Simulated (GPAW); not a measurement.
# Cost against accuracy in the optics of BaTiO3, part 2 of 2

Settings are changed, step by step, from a base run on BaTiO3.

GPAW 26.7.0; DFT, LDA, plane-wave PAW (GPAW data sets), scalar-relativistic, RPA, optical limit.

So far. Step 6 (Scissors of 1.2 eV): ε∞ goes from 6.32 to 5.38 and the main peak goes from 3.96 to 5.16 eV, at about the same cost with the bands' step included (this step alone took 20 s, against 20 s). Step 6 (Scissors of 1.2 eV): The most distinct maxima of the Im ε (base run) lie at 3.94, 7.27 and 9.02 eV, the highest at 3.94 eV. 

### 7. Scissors of 1.6 eV (continued)

The runs together. Table of Im ε by photon energy; read off at these points:

| photon energy (eV) | base run | scissors of 1.6 eV |
| --- | --- | --- |
| 0.000 | 0 | 0 |
| 0.250 | 0.0197 | 0.00655 |
| 0.500 | 0.0410 | 0.0133 |
| 0.750 | 0.0659 | 0.0203 |
| 1.000 | 0.0981 | 0.0280 |
| 1.250 | 0.146 | 0.0366 |
| 1.500 | 0.234 | 0.0463 |
| 1.750 | 0.498 | 0.0579 |
| 2.000 | 0.890 | 0.0721 |
| 2.250 | 1.33 | 0.0902 |
| 2.500 | 2.24 | 0.115 |
| 2.750 | 2.81 | 0.151 |
| 3.000 | 3.70 | 0.215 |
| 3.250 | 5.13 | 0.374 |
| 3.302 | 5.24 | 0.440 |
| 3.500 | 4.49 | 0.804 |
| 3.750 | 6.27 | 1.10 |
| 3.936 | 7.32 | 1.56 |
| 4.000 | 7.29 | 1.81 |
| 4.250 | 6.90 | 2.68 |
| 4.500 | 5.39 | 3.27 |
| 4.750 | 4.01 | 4.43 |
| 5.000 | 3.77 | 4.86 |
| 5.250 | 3.06 | 5.26 |
| 5.500 | 2.76 | 7.26 |
| 5.565 | 2.68 | 7.35 |
| 5.750 | 2.82 | 7.17 |
| 6.000 | 3.17 | 6.05 |
| 6.250 | 3.10 | 4.54 |
| 6.500 | 3.34 | 3.93 |
| 6.750 | 4.14 | 3.49 |
| 7.000 | 4.50 | 2.78 |
| 7.250 | 4.96 | 2.63 |
| 7.500 | 4.37 | 3.23 |
| 7.750 | 3.95 | 3.08 |
| 8.000 | 3.86 | 3.25 |
| 8.250 | 4.60 | 3.70 |
| 8.500 | 4.42 | 4.45 |
| 8.750 | 4.54 | 4.82 |
| 8.895 | 4.73 | 4.96 |
| 9.000 | 4.85 | 4.72 |
| 9.250 | 3.92 | 4.00 |
| 9.500 | 3.71 | 3.85 |
| 9.750 | 3.94 | 4.31 |
| 10.000 | 3.75 | 4.48 |
| 10.250 | 3.45 | 4.39 |
| 10.500 | 3.71 | 4.76 |
| 10.750 | 2.78 | 4.34 |
| 11.000 | 2.55 | 3.66 |
| 11.250 | 2.68 | 3.89 |
| 11.500 | 2.26 | 3.88 |
| 11.750 | 2.24 | 3.47 |
| 12.000 | 1.75 | 3.88 |
| 12.250 | 1.49 | 3.05 |
| 12.500 | 1.30 | 2.55 |
| 12.750 | 1.09 | 2.65 |
| 13.000 | 0.951 | 2.44 |
| 13.250 | 0.878 | 2.32 |
| 13.500 | 0.813 | 1.92 |
| 13.750 | 0.896 | 1.60 |

ε∞ goes from 6.32 to 5.15 and the main peak goes from 3.96 to 5.56 eV, at about the same cost with the bands' step included (this step alone took 20 s, against 20 s).

### 8. Scissors of 2 eV

A scissors shift moves all empty bands up rigidly, as a cheap stand-in for the quasiparticle correction.

Input file df.py:

```python
from gpaw.response.df import DielectricFunction

df = DielectricFunction('full.gpw', frequencies={'type': 'nonlinear', 'domega0': 0.03, 'omega2': 8},
                        ecut=50,
                        eta=0.15,
                        nbands=68,
                        eshift=2.0,
                        txt='df.txt')
for direction in ['x']:
    df.get_dielectric_function(xc='RPA', direction=direction, filename=f'df_{direction}.csv')
```

Launch:

```sh
$ OMP_NUM_THREADS=1 python df.py
```

The log of the run:

```text
Using integrator: PointIntegrator
NonLinearFrequencyDescriptor(from 0.000 to 99.342 eV, 540 points)
Nonperiodic BCs:  [False False False]
Using integrator: PointIntegrator
NonLinearFrequencyDescriptor(from 0.000 to 99.342 eV, 540 points)
Nonperiodic BCs:  [False False False]

Calculating chi0 body with:
    Ground state adapter containing:
    Number of spins: 1
    Number of kpoints: 512
    Number of irreducible kpoints: 35
    Number of completely occupied states: 20
    Number of partially occupied states: 20

    Linear response parametrization:
    q_c: [0.0, 0.0, 0.0]
[...]
Calculating chi0 optical extensions with:
    Ground state adapter containing:
    Number of spins: 1
    Number of kpoints: 512
    Number of irreducible kpoints: 35
    Number of completely occupied states: 20
    Number of partially occupied states: 20

    Linear response parametrization:
    Number of frequency points: 540
    Planewave cutoff: 50.0
    Number of bands: 68
    Number of planewaves: 57
    Broadening (eta): 0.15
Integrating chi0 head and wings.

Symmetries of q_c:
    Direct symmetries (Uq -> q): 48
    Indirect symmetries (TUq -> q): 0
In total 48 allowed symmetries.

35 groups of equivalent kpoints. 93.1640625% reduction.

Integral kind: spectral function wings
```

Wall time 20 s (1 thread of Arm Neoverse V1, shared host); peak memory 0.36 GiB.

This step gave:

```
electronic dielectric constant ε∞, mean over x, y and z (by symmetry where fewer were run) : 4.948
main peak of Im epsilon, first axis                                                        : 5.966 eV
```

The runs together. Table of Im ε by photon energy; read off at these points:

| photon energy (eV) | base run | scissors of 2 eV |
| --- | --- | --- |
| 0.00 | 0 | 0 |
| 0.50 | 0.0410 | 0.0108 |
| 1.00 | 0.0981 | 0.0225 |
| 1.50 | 0.234 | 0.0366 |
| 2.00 | 0.890 | 0.0551 |
| 2.50 | 2.24 | 0.0824 |
| 3.00 | 3.70 | 0.131 |
| 3.30 | 5.24 | 0.187 |
| 3.50 | 4.49 | 0.261 |
| 3.94 | 7.32 | 0.865 |
| 4.00 | 7.29 | 0.914 |
| 4.50 | 5.39 | 2.27 |
| 5.00 | 3.77 | 3.72 |
| 5.50 | 2.76 | 4.53 |
| 6.00 | 3.17 | 7.33 |
| 6.50 | 3.34 | 5.42 |
| 7.00 | 4.50 | 3.80 |
| 7.27 | 4.97 | 3.01 |
| 7.50 | 4.37 | 2.79 |
| 8.00 | 3.86 | 3.18 |
| 8.50 | 4.42 | 3.35 |
| 9.00 | 4.85 | 4.52 |
| 9.28 | 3.82 | 4.97 |
| 9.50 | 3.71 | 4.38 |
| 10.00 | 3.75 | 3.87 |
| 10.50 | 3.71 | 4.42 |
| 11.00 | 2.55 | 4.84 |
| 11.50 | 2.26 | 3.71 |
| 12.00 | 1.75 | 3.74 |
| 12.50 | 1.30 | 3.73 |
| 13.00 | 0.951 | 2.56 |
| 13.50 | 0.813 | 2.28 |

ε∞ goes from 6.32 to 4.95 and the main peak goes from 3.96 to 5.97 eV, at about the same cost with the bands' step included (this step alone took 20 s, against 20 s).

The most distinct maxima of the Im ε (base run) lie at 3.94, 7.27 and 9.02 eV, the highest at 3.94 eV. 

### 9. Cost and result

Times include the step that made the bands; memory is that of the last step alone.

Times are for 1 thread of Arm Neoverse V1, shared host. Results by setting:

| no. | run | electronic dielectric constant ε∞, mean over x, y and z (by symmetry where fewer were run) | main peak of Im epsilon, first axis (eV) | time | memory (GiB) |
| --- | --- | --- | --- | --- | --- |
| 1 | dielectric function, RPA | 6.321 | 3.957 | 2.8 min | 0.36 |
| 2 | scissors of 0.4 eV | 5.954 | 4.358 | 2.8 min | 0.36 |
| 3 | scissors of 0.8 eV | 5.644 | 4.760 | 2.8 min | 0.36 |
| 4 | scissors of 1.2 eV | 5.380 | 5.162 | 2.8 min | 0.36 |
| 5 | scissors of 1.6 eV | 5.151 | 5.565 | 2.8 min | 0.36 |
| 6 | scissors of 2 eV | 4.948 | 5.966 | 2.8 min | 0.36 |

### 10. Summary of results

- electronic dielectric constant ε∞, mean over x, y and z (by symmetry where fewer were run) (RPA): 6.32
- main peak of Im epsilon, first axis: 3.96 eV

In words: ε∞ moves most in “scissors of 2 eV” (-22 %), “scissors of 1.6 eV” (-19 %) and “scissors of 1.2 eV” (-15 %). On the mesh the gap is 1.69 eV and the least direct gap 1.83 eV, so on this mesh the band edges lie at different points. Across the runs of step 9 the electronic dielectric constant ε∞, mean over x, y and z (by symmetry where fewer were run) runs from 4.95 (scissors of 2 eV) to 6.32 (dielectric function, RPA). Excitons and phonon-assisted transitions are missing; LDA gaps are as a rule too small, which pulls the onset down and ε∞ up. Spin-orbit coupling is left out although heavy atoms are present. The sum runs over mesh points, so small or evenly spaced maxima can still be ripples of the mesh. In this version of GPAW the matrix elements of the optical limit are incomplete, which can lower ε − 1 by up to a tenth where first-row anions or d states rule, and shift it by more in d metals.

[Machine, clock and banner lines and Python warnings are left out of the logs.]

[Logs are printed without paths, hosts, clocks, repeated set-up lines and the standing remarks that a program may print on its own settings, such as how far it seeks lower states.]

[Hosts, paths, dates, database ids (printed as entryN), source tags and the programs' standing remarks are cut or masked in the printed files.]
